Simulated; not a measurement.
**Li9S3N (Pm-3m):H_i (−1), local modes and isotope shifts**

Which modes are local to H_i in Li9S3N (Pm-3m), and how do they shift with mass?

Calculated with an electronic-structure code; plane-wave PAW DFT, PBEsol; finite-displacement force constants among the atoms nearest to a defect, the others at rest.

### Step 1. The structure

The cell holds 105 atoms: 72 Li, 24 S, 8 N and 1 H. Its edges and angles: a = 10.909 Å, b = 10.909 Å, c = 10.909 Å, α = 90.0°, β = 90.0°, γ = 90.0°. It derives from Li9S3N (space group Pm-3m). Nearest the centre at fractional (0.446, 0.446, 0.446): H105 at 0.95 Å, N104 at 1.03 Å, Li3 at 1.20 Å, Li27 at 2.01 Å, Li19 at 2.13 Å, Li60 at 2.14 Å, Li44 at 2.63 Å, Li87 at 2.64 Å. The cell carries charge −1.

The cell's shortest repeat is 10.9 Å.

### Step 2. Vibrational modes, charge −1, moment 2

Displacing only the atoms next to the defect is far cheaper than the whole cell and serves for modes that stay there; each atom costs up to six self-consistent solves.

The 6 atoms nearest to the defect's light atom are displaced in turn, the others stay at rest.

Input file phon.qm1_M2/input.yaml:

```yaml
crystal:
  lattice:
    - [10.90945604, 0.0, 0.0]
    - [0.0, 10.90945604, 0.0]
    - [0.0, 0.0, 10.90945604]
  atoms:
    - { symbol: Li, position: [0.39202655997, 0.10932736675, 0.39158470169] }
    - { symbol: Li, position: [0.10727823095, 0.10673784745, 0.10682312966] }
    - { symbol: Li, position: [0.37911576554, 0.38838156129, 0.37867798883] }
    - { symbol: Li, position: [0.10764709196, 0.39322413501, 0.10718000406] }
    - { symbol: Li, position: [0.3922383905, 0.10823110887, 0.10735435168] }
    - { symbol: Li, position: [0.39171018489, 0.39249560727, 0.10701821986] }
    - { symbol: Li, position: [0.2433743524, 0.2436781919, 0.24285880201] }
    - { symbol: Li, position: [0.10748815973, 0.39249795717, 0.3912654404] }
    - { symbol: Li, position: [0.10780339905, 0.10823133652, 0.39178421416] }
    - { symbol: S, position: [0.24926975137, 0.2499544616, -0.00035655569] }
    - { symbol: S, position: [0.00012554374, 0.24995831239, 0.2488170517] }
    - { symbol: S, position: [0.2499705998, 0.00115297546, 0.24951063552] }
    - { symbol: "N", position: [7.186112e-05, -0.0004473685, -0.00038143877] }
    - { symbol: Li, position: [0.39213987466, 0.10815738013, 0.89196366043] }
    - { symbol: Li, position: [0.10777636204, 0.10815603015, 0.60763549512] }
    - { symbol: Li, position: [0.39167353705, 0.39251988965, 0.89227333973] }
    - { symbol: Li, position: [0.10748486832, 0.39253183513, 0.60806543222] }
    - { symbol: Li, position: [0.39204720841, 0.10926119539, 0.60769835211] }
    - { symbol: Li, position: [0.37924733247, 0.38853792371, 0.62050848417] }
    - { symbol: Li, position: [0.24353724353, 0.24381254422, 0.75616984602] }
    - { symbol: Li, position: [0.10768115503, 0.39319276946, 0.89203833199] }
    - { symbol: Li, position: [0.10731886077, 0.10677424306, 0.89236197298] }
    - { symbol: S, position: [0.25022428427, 0.25228163667, 0.49969252011] }
    - { symbol: S, position: [9.899018e-05, 0.24999018363, 0.75045606724] }
    - { symbol: S, position: [0.25001182972, 0.00107685666, 0.74974877787] }
    - { symbol: "N", position: [9.605114e-05, 0.00037982201, 0.49966290286] }
    - { symbol: Li, position: [0.38789843735, 0.6103693822, 0.38742248505] }
    - { symbol: Li, position: [0.10768836576, 0.60950118568, 0.10723072846] }
    - { symbol: Li, position: [0.39205652057, 0.89295942155, 0.39158002335] }
    - { symbol: Li, position: [0.10790557295, 0.89204487708, 0.10743800566] }
    - { symbol: Li, position: [0.39204196039, 0.60908234923, 0.1071919604] }
    - { symbol: Li, position: [0.39191984224, 0.89244613756, 0.10758336873] }
    - { symbol: Li, position: [0.24776666739, 0.75277212587, 0.24727701344] }
    - { symbol: Li, position: [0.10803356768, 0.89244135385, 0.39145035782] }
    - { symbol: Li, position: [0.10766408771, 0.60907679235, 0.39156940288] }
    - { symbol: S, position: [0.25004992282, 0.75099523494, -0.00036132851] }
    - { symbol: S, position: [8.093179e-05, 0.75099438079, 0.24958849599] }
    - { symbol: S, position: [0.24874027408, 0.50181514065, 0.24827564471] }
    - { symbol: "N", position: [9.004918e-05, 0.50113159984, -0.0003665534] }
    - { symbol: Li, position: [0.39208771502, 0.60909758738, 0.89206080484] }
    - { symbol: Li, position: [0.10770370909, 0.60909339547, 0.60767534638] }
    - { symbol: Li, position: [0.39201433093, 0.89236979196, 0.89169117959] }
    - { symbol: Li, position: [0.1080669694, 0.89237141152, 0.6077516287] }
    - { symbol: Li, position: [0.38794695145, 0.6105124279, 0.6118028279] }
    - { symbol: Li, position: [0.3920805004, 0.89289264136, 0.60765625916] }
    - { symbol: Li, position: [0.24781561428, 0.75276729592, 0.75206597279] }
    - { symbol: Li, position: [0.10789791374, 0.89205031604, 0.89183867131] }
    - { symbol: Li, position: [0.10771620205, 0.60946260521, 0.89202520318] }
    - { symbol: S, position: [0.25109247239, 0.74925924346, 0.49959705604] }
    - { symbol: S, position: [0.00010124851, 0.75097883827, 0.74969641342] }
    - { symbol: S, position: [0.24879065412, 0.50186016215, 0.75097269709] }
    - { symbol: "N", position: [0.00012409031, 0.50067739321, 0.49963656013] }
    - { symbol: Li, position: [0.89240613142, 0.10816495792, 0.39167519306] }
    - { symbol: Li, position: [0.6080714948, 0.10817215034, 0.10733734618] }
    - { symbol: Li, position: [0.89273584698, 0.39252214867, 0.39120999929] }
    - { symbol: Li, position: [0.6085059228, 0.39252115674, 0.10703026573] }
    - { symbol: Li, position: [0.89281399973, 0.10677832284, 0.10687532736] }
    - { symbol: Li, position: [0.89249496727, 0.39319439008, 0.10722784832] }
    - { symbol: Li, position: [0.75659406773, 0.24383446179, 0.24312693107] }
    - { symbol: Li, position: [0.6209474348, 0.38855754992, 0.37877409377] }
    - { symbol: Li, position: [0.60813656764, 0.10927389905, 0.39157314055] }
    - { symbol: S, position: [0.75091047841, 0.24998853165, -0.00035478854] }
    - { symbol: S, position: [0.50010773871, 0.25228532879, 0.249771725] }
    - { symbol: S, position: [0.75019990478, 0.00106659667, 0.24955308254] }
    - { symbol: "N", position: [0.50011934504, 0.0003826329, -0.00035009104] }
    - { symbol: Li, position: [0.8928503457, 0.10680641517, 0.89239817685] }
    - { symbol: Li, position: [0.60816054596, 0.10931782225, 0.60767716938] }
    - { symbol: Li, position: [0.8925248307, 0.39320382903, 0.89207628183] }
    - { symbol: Li, position: [0.62090768499, 0.38843444306, 0.62044679359] }
    - { symbol: Li, position: [0.8923824345, 0.10825656782, 0.60754172649] }
    - { symbol: Li, position: [0.89272349121, 0.39248696653, 0.60800001449] }
    - { symbol: Li, position: [0.75669297055, 0.24393213777, 0.75623638101] }
    - { symbol: Li, position: [0.60847376287, 0.39250709936, 0.89227353132] }
    - { symbol: Li, position: [0.60800346624, 0.10824754078, 0.89195544153] }
    - { symbol: S, position: [0.74997013301, 0.25228186563, 0.49959429201] }
    - { symbol: S, position: [0.50007233636, 0.25227625914, 0.74952426205] }
    - { symbol: S, position: [0.75019524384, 0.00116345754, 0.74974254753] }
    - { symbol: "N", position: [0.50009192621, 0.00113350307, 0.49963645801] }
    - { symbol: Li, position: [0.89252142559, 0.60910061868, 0.39162793726] }
    - { symbol: Li, position: [0.6081486132, 0.60908506637, 0.10722614259] }
    - { symbol: Li, position: [0.89212744319, 0.89237187101, 0.39156241813] }
    - { symbol: Li, position: [0.608210317, 0.89238056761, 0.10760108237] }
    - { symbol: Li, position: [0.89247128182, 0.60945537091, 0.10725148151] }
    - { symbol: Li, position: [0.89229586457, 0.89205833371, 0.10743487574] }
    - { symbol: Li, position: [0.75248780399, 0.75277049025, 0.24732156012] }
    - { symbol: Li, position: [0.60813138562, 0.89289700279, 0.39163260133] }
    - { symbol: Li, position: [0.61227360609, 0.61052677606, 0.38748904739] }
    - { symbol: S, position: [0.7501544963, 0.75098119416, -0.00036452328] }
    - { symbol: S, position: [0.50008012569, 0.74926143703, 0.25062963487] }
    - { symbol: S, position: [0.75142579039, 0.50186510219, 0.24832975702] }
    - { symbol: "N", position: [0.50009561074, 0.50067440528, -0.000345801] }
    - { symbol: Li, position: [0.8924804569, 0.60945493038, 0.89202155517] }
    - { symbol: Li, position: [0.61231217248, 0.61041087101, 0.61187619075] }
    - { symbol: Li, position: [0.89230624622, 0.89207841782, 0.89183639316] }
    - { symbol: Li, position: [0.60813646376, 0.89292900801, 0.60768694016] }
    - { symbol: Li, position: [0.89254321796, 0.60906530558, 0.60772425522] }
    - { symbol: Li, position: [0.89216242375, 0.8924524757, 0.60784339953] }
    - { symbol: Li, position: [0.7524094944, 0.75277192309, 0.751964105] }
    - { symbol: Li, position: [0.60828253941, 0.8924466986, 0.89170872759] }
    - { symbol: Li, position: [0.60817706133, 0.60906962384, 0.89206830507] }
    - { symbol: S, position: [0.74911671202, 0.74926290973, 0.49969558245] }
    - { symbol: S, position: [0.50014065246, 0.74926254737, 0.74866100876] }
    - { symbol: S, position: [0.75142356761, 0.5017491667, 0.75096506556] }
    - { symbol: "N", position: [0.5001097377, 0.50095794309, 0.49964550564] }
    - { symbol: H, position: [0.49996900728, 0.40433411065, 0.49950619406] }
  host:
    repeats: [2, 2, 2]
    atoms:
      - { symbol: Li, position: [0.78303726, 0.21696274, 0.78303726] }
      - { symbol: Li, position: [0.21696274, 0.21696274, 0.21696274] }
      # ... 11 more atoms of the perfect host
total_charge: -1
basis:
  ecutwfc: 420
  xc_grid: 2
hamiltonian:
  xc: pbesol
kpoints:
  mp_grid: { grid: [1, 1, 1] }
magnetization:
  spin_polarized: true
  initial_magnetization: 2
  spin_locking: { lock_magnetization: hard }
scf:
  occupations: { method: fermi_dirac, width: 0.01 }
  max_iter: 100
output: {}
checkpoint:
  read: "../qm1_M2.relax_smeared.run"
  write: "../phon.qm1_M2.run"
  compress: false
  write_wavefunctions: false
  write_every: 100000
phonons:
  supercell: [1, 1, 1]
  displaced_sites: [2, 18, 59, 68, 103, 104]
```

On the command line:

```
$ dft run input.yaml --threads 4 --pin off --max-ram 7536MiB --backend cpu --events-out ev --progress --plain --runs-dir out
```

Numbers of over 12 decimals in the logs are rounded to 6 here.

The program printed:

```text
[... repeated set-up lines and file paths are left out, and long positions are rounded to six places ...]
Engine: dft, aarch64-unknown-linux-gnu
Pseudopotentials: kind: paw
Pseudopotential: Li, paw, valence charge 3, recommended cutoff 420 eV (normal), Li.paw
Pseudopotential: S, paw, valence charge 6, recommended cutoff 420 eV (normal), S.paw
Pseudopotential: N, paw, valence charge 5, recommended cutoff 420 eV (normal), N.paw
Pseudopotential: H, paw, valence charge 1, recommended cutoff 420 eV (normal), H.paw
Functional definition: PBEsol
  exchange = pbesol_x
  correlation = pbesol_c
Crystal: 105 atoms, lattice volume = 1298.402 Å³
Basis set: ecut = 420 eV, 25413 PW (Γ), exchange–correlation on 150×150×150 points (8 copies of the dense FFT grid, shifted against one another)
Bands: 307, of which v1, the nominal top of the filled ones, is band 201 counted from 1 (200 counted from 0)
Symmetry: 1 space group operations
k-points: 1
Non-local potential: Li, projectors of the file, l = 0: 3, l = 1: 2, l = 2: 1
Non-local potential: S, projectors of the file, l = 0: 2, l = 1: 2, l = 2: 2
Non-local potential: N, projectors of the file, l = 0: 2, l = 1: 2, l = 2: 1
Non-local potential: H, projectors of the file, l = 0: 2, l = 1: 1
PAW form: soft (Blöchl's): semilocal exchange-correlation on the pseudo side does not see the compensation charge
PAW frozen core: S, regenerated for the run's functional, and the local potential with it (the file was generated under x = pbe(κ = 0.804, μ = 0.219515), c = pbe(β = 0.066725))
PAW frozen core: N, regenerated for the run's functional, and the local potential with it (the file was generated under x = pbe(κ = 0.804, μ = 0.219515), c = pbe(β = 0.066725))
PAW one-centre angular grid: Li, 110 points (default); XC on 64 Gauss nodes
PAW one-centre angular grid: S, 110 points (default); XC on 64 Gauss nodes
PAW one-centre angular grid: N, 110 points (default); XC on 64 Gauss nodes
PAW one-centre angular grid: H, 110 points (default); XC on 64 Gauss nodes
Initial density: read from a saved state, or passed on in memory by an earlier SCF of this step, an earlier step, the calling program or the single point that the run made first
Starting moments: Σ|m| = 2 μB on 105 of 105 sites; this step starts from the density that it was given
Initial wavefunctions: those read from a saved state, or passed on in memory by an earlier step or the calling program
Functional: x = pbesol(κ = 0.804, μ = 0.123457), c = pbesol(β = 0.046)
iter 1 solved again at ethr=2.93e-12 eV; its pass at ethr=3.10e-3 eV (dr2=1.18e-8 eV) is discarded
SCF iter   1: F=—  HF=-39000.480476 eV  |F-HF|=—  |Δ(HF+E_count)|=         —  Δρ=5.40e-7 (↑4.80e-7 ↓5.40e-7)  dr2=1.14e-8  dr2_m=1.66e-10  M=2.000 μB ∫|m|=2.444 μB  β_m=0.30  ethr=2.93e-12  ⟨swp⟩=1.5  Hψ=1710  notcnv=0
preconditioner: auto → Resta (q_TF=auto, 2.244 Å⁻¹)  ε∞=3.5  [insulator: Δε(μ)=0.500 eV  Ē_g=10.327 eV  σ=0.010 eV  W_gap=1.00  n_scr=250 (ndim 8)  ℏωp=16.5 eV  f_vac=0.000  D(μ)=0.00/eV (n_scr^D=0)  ε∞_Penn≈3.5]
spin=Collinear: Resta preconditioning applied to the charge; magnetization (m = ρ↑ − ρ↓) channel mixes plain (no charge-response kernel on spin).
SCF iter   2: F=—  HF=-39000.480476 eV  |F-HF|=—  |Δ(HF+E_count)|=   1.81e-9  Δρ=3.88e-7 (↑3.34e-7 ↓3.88e-7)  dr2=5.72e-9  dr2_m=9.87e-11  M=2.000 μB ∫|m|=2.444 μB  β_m=0.60  ethr=2.83e-12  ⟨swp⟩=2.0  Hψ=788  notcnv=0
SCF iter   3: F=—  HF=-39000.480476 eV  |F-HF|=—  |Δ(HF+E_count)|=   3.27e-9  Δρ=1.56e-7 (↑1.48e-7 ↓1.56e-7)  dr2=1.39e-9  dr2_m=1.24e-11  M=2.000 μB ∫|m|=2.444 μB  β_m=0.59  ethr=1.42e-12  ⟨swp⟩=2.0  Hψ=921  notcnv=0
SCF iter   4: F=—  HF=-39000.480476 eV  |F-HF|=—  |Δ(HF+E_count)|=  1.89e-10  Δρ=4.68e-8 (↑4.48e-8 ↓4.68e-8)  dr2=8.01e-11  dr2_m=9.70e-13  M=2.000 μB ∫|m|=2.444 μB  β_m=0.62  ethr=1.00e-12  ⟨swp⟩=2.0  Hψ=871  notcnv=0
[...]
SCF 13 converged in 4 iterations: F = -39000.480462 eV  dr2 = 7.04e-13
[...]
SCF 14 converged in 7 iterations: F = -39000.480471 eV  dr2 = 1.73e-12
[...]
SCF 33 converged in 4 iterations: F = -39000.480463 eV  dr2 = 7.20e-13
[...]
SCF 34 converged in 8 iterations: F = -39000.480465 eV  dr2 = 1.83e-12
[...]
SCF 35 converged in 4 iterations: F = -39000.480465 eV  dr2 = 6.64e-13
[...]
SCF 36 converged in 8 iterations: F = -39000.480463 eV  dr2 = 2.44e-12
[...]
SCF 37 converged in 4 iterations: F = -39000.480466 eV  dr2 = 7.06e-13
SCF converged after 5 iterations
Magnetization: 2.0000 μB (202.0000 up, 200.0000 down)
Absolute magnetization: 2.4434 μB (∫|ρ↑−ρ↓|, with the PAW one-centre terms)
Spin contamination: 0.0065 ħ² per cell (⟨S²⟩ above its minimum at these occupations)
Per-site moments (μB) at R_I (Å): [(0.00417023, 0.842613), (0.00376979, 0.835559), (0.00332319, 0.772395), [... 102 left out ...]
Free energy (F): -39000.480476 eV
Harris-Foulkes:  -39000.480476 eV  (|F-HF|=1.46e-11)
Internal energy: -39000.480476 eV  (E = F + TS)
E sigma→0 (E₀):  -39000.480476 eV
Fermi energy:    6.013635 (↑ 6.168986, ↓ 4.899753) eV
--- Per-component energies (eV) ---
  E_band       = -5956.302991
  E_kinetic    = 5284.313378
  E_local      = -12741.832479  (includes V_loc(G=0)·N_el)
  E_nonlocal   = -1331.796172
  E_hartree    = 3869.837181
  E_xc         = -3619.573066
  E_vxc        = -3792.585719  (∫ρ·V_xc dr)
  E_paw        = -16412.128300  (= ΣΔE_a)
  E_vpaw       = -1114.077030  (= ΣTr[D̂ρ^β])
  E_aug_tail   = 0.000877  (compensation charges beyond the density's cutoff)
  E_ewald      = -14051.013470
  E_core_change = 1.711574  (= ΣΔE_core)
  E_smearing   = -0.000000  (= −TS)
  E_closure    = -0.000000  (closes the sum)
  E_deformation_potential = -14.067355  (in the stress; not in F)
  Σ components = -39000.480476   (vs F -39000.480476, Δ=0.00e0)
--- Forces (eV/Å), atoms counted from 1 ---
  atom   1  Li    -0.00117084     0.00134430    -0.00069951
  atom   2  Li     0.00046306     0.00151484     0.00059439
  atom   3  Li    -0.00017891     0.00060406     0.00015333
  [... 15 atoms left out ...]
  atom  19  Li    -0.00097692    -0.00029188     0.00103978
  [... 3 atoms left out ...]
  atom  23  S      0.00148063    -0.00172976     0.00026223
  [... 3 atoms left out ...]
  atom  27  Li    -0.00000212     0.00212319     0.00014277
  [... 16 atoms left out ...]
  atom  44  Li    -0.00048251    -0.00041783    -0.00068988
  [... 15 atoms left out ...]
  atom  60  Li     0.00072911    -0.00001576    -0.00048939
  [... 8 atoms left out ...]
  atom  69  Li     0.00082519     0.00105800     0.00087959
  [... 17 atoms left out ...]
  atom  87  Li    -0.00061092    -0.00062162     0.00019241
  [... 16 atoms left out ...]
  atom 104  N     -0.00088814    -0.00007670    -0.00069941
  atom 105  H      0.00181727    -0.00242760     0.00196320
  max |Σ_I F_I| component: 1.59e-5 eV/Å
--- Band table (eV) ---
  k-point 0 ↑: bands = ["-41.6547", "-41.6539", "-41.6535", "-41.6529", [... 299 left out ...] "11.3463", "11.3485", "11.3487", "11.3569"]
  k-point 0 ↓: bands = ["-41.6549", "-41.6541", "-41.6537", "-41.6531", [... 299 left out ...] "11.3667", "11.3724", "11.3725", "11.3839"]
--- Phonons: 36 displaced members + reference (amplitude 0.0025 Å, Σ member SCF iterations 219) ---
  symmetry images taken by strict's conditions (phonons.symmetry_images: auto; settled by no image being taken that strict refuses)
  force constants formed among 6 of 105 sites (Li 2, Li 18, Li 59, Li 68, N 103, H 104); the other 99 at rest. The modes move the named sites alone.
  the frequencies, the zero-point energy and the sums are of the block with the acoustic sum rule laid on its rows. Row sums over every site: 1.4e-4 eV/Å² at the most
  transpose residual: 2.0e-4 eV/Å²
  largest component of a force at the reference: 2.4e-3 eV/Å on a named site, 2.4e-3 eV/Å on a site at rest
  frequencies among the named sites at Γ of the cell (cm⁻¹): 255.66 277.20 277.52 307.07 329.52 330.18 344.38 355.29 355.56 388.51 391.96 391.97 394.05 400.93 477.97 959.56 960.55 2950.31
  unstable modes among the named sites: 0
  frequencies as built, with no sum rule (cm⁻¹): 255.66 277.19 277.52 307.07 329.51 330.18 344.38 355.29 355.55 388.51 391.96 391.97 394.05 400.93 477.97 959.55 960.55 2950.31
  zero-point energy: 0.629108 eV/cell   skipped modes (ω ≤ 0): 0
  not written: the harmonic force-constant file, the file of eigenvectors (these modes' are written with the force constants), the density of states and the dispersion, which are of every site
```

Run time: 7.9 min. Hardware: 4 threads of Arm Neoverse V2, shared host; peak memory 2.6 GiB.

Frequencies (cm⁻¹): 256, 277, 278, 307, 330, 330, 344, 355, 356, 389, 392, 392, 394, 401, 478, 960, 961, 2950.

The highest modes, neighbours within 0.3 cm⁻¹ together, with the atoms that hold the largest share of the mass-weighted motion:

```
mode (cm⁻¹)  modes   mostly on  share
       2950      1        H105   0.93
        961      1        H105   0.91
        960      1        H105   0.91
        478      1  4 Li atoms   1.00
        401      1  4 Li atoms   1.00
        394      1  4 Li atoms   1.00
        392      2  4 Li atoms   0.82
        389      1  4 Li atoms   1.00
        355      2  4 Li atoms   0.64
        344      1  4 Li atoms   1.00
```

Displacements in the mode at 2950 cm⁻¹, the longest set to 1:

```
atom     x      y     z
H105  0.00  -1.00  0.00
N104  0.00   0.07  0.00
```

The same force constants with one atom's mass changed (harmonic; one of equivalent atoms and modes; a selection: the three modes with most weight on each atom were tried, and rows pass where the shift fits the atom's share). 0.113 u is the muon, whose zero-point motion makes the harmonic value poor.

```
atom  mass (u)  new mass (u)  mode (cm⁻¹)  with the new mass (cm⁻¹)  old over new
H105     1.008         0.113         2950                      8533         0.346
H105     1.008         0.113          961                      2756         0.349
H105     1.008         0.113          960                      2753         0.349
H105     1.008         2.014         2950                      2156         1.368
H105     1.008         2.014          961                       715         1.344
H105     1.008         3.016         2950                      1818         1.623
H105     1.008         3.016          961                       618         1.555
 Li3     6.940         6.015          330                       337         0.979
N104    14.007        15.000          307                       297         1.033
N104    14.007        15.000          278                       273         1.016
```

### Step 3. Results

```json
{
  "atoms displaced": "6",
  "highest modes": "2950, 961, 960, 478 cm⁻¹",
  "highest mode lies on": "H105, share 0.93"
}
```

What this shows: The highest mode among the displaced atoms lies at 2950 cm⁻¹, with a share of 0.93 on H105. More than 3 % above the host's highest zone-centre mode (586 cm⁻¹, from a linear-response run of the host's unit cell, which may be at another functional or a lower cutoff, so it is good to some per cent) lie 2950 cm⁻¹ (H105), 961 cm⁻¹ (H105), 960 cm⁻¹ (H105). A mode above the host's spectrum can't spread into the crystal, and holding atoms can only lower the highest mode, so that one is local unless the host has higher modes off the zone centre. In the relaxed cell the nearest neighbours of H105 are N104 at 1.05 Å, Li3 at 1.87 Å and Li60 at 1.87 Å. Whether the electrons beyond those of H⁺ bind to the hydrogen or fill the cell's lowest conduction state wasn't tested here; in the second case these are the modes of H⁺ beside free electrons. Deuterium moves the 2950 cm⁻¹ mode to 2156 cm⁻¹, a ratio of 1.368 against √2 = 1.414 for a hydrogen on a fixed wall. These values are harmonic: anharmonicity lowers a free stretch of hydrogen by some per cent, and for hydrogen in a short hydrogen bond or a bridge it is much larger. Limits: harmonic modes at zero temperature, the far atoms held, one cell of 105 atoms sampled at the zone centre, and PBEsol's own bond lengths, which move frequencies by a few per cent.

[Logs are printed without paths, hosts, clocks, repeated set-up lines and the standing remarks that a program may print on its own settings, such as how far it seeks lower states.]

[Hosts, paths, dates, database ids (printed as entryN), source tags and the programs' standing remarks are cut or masked in the printed files.]

[For some hosts the program warned that the k-mesh of the response run may be too coarse for force constants and the static dielectric constant; such warnings are not shown here.]
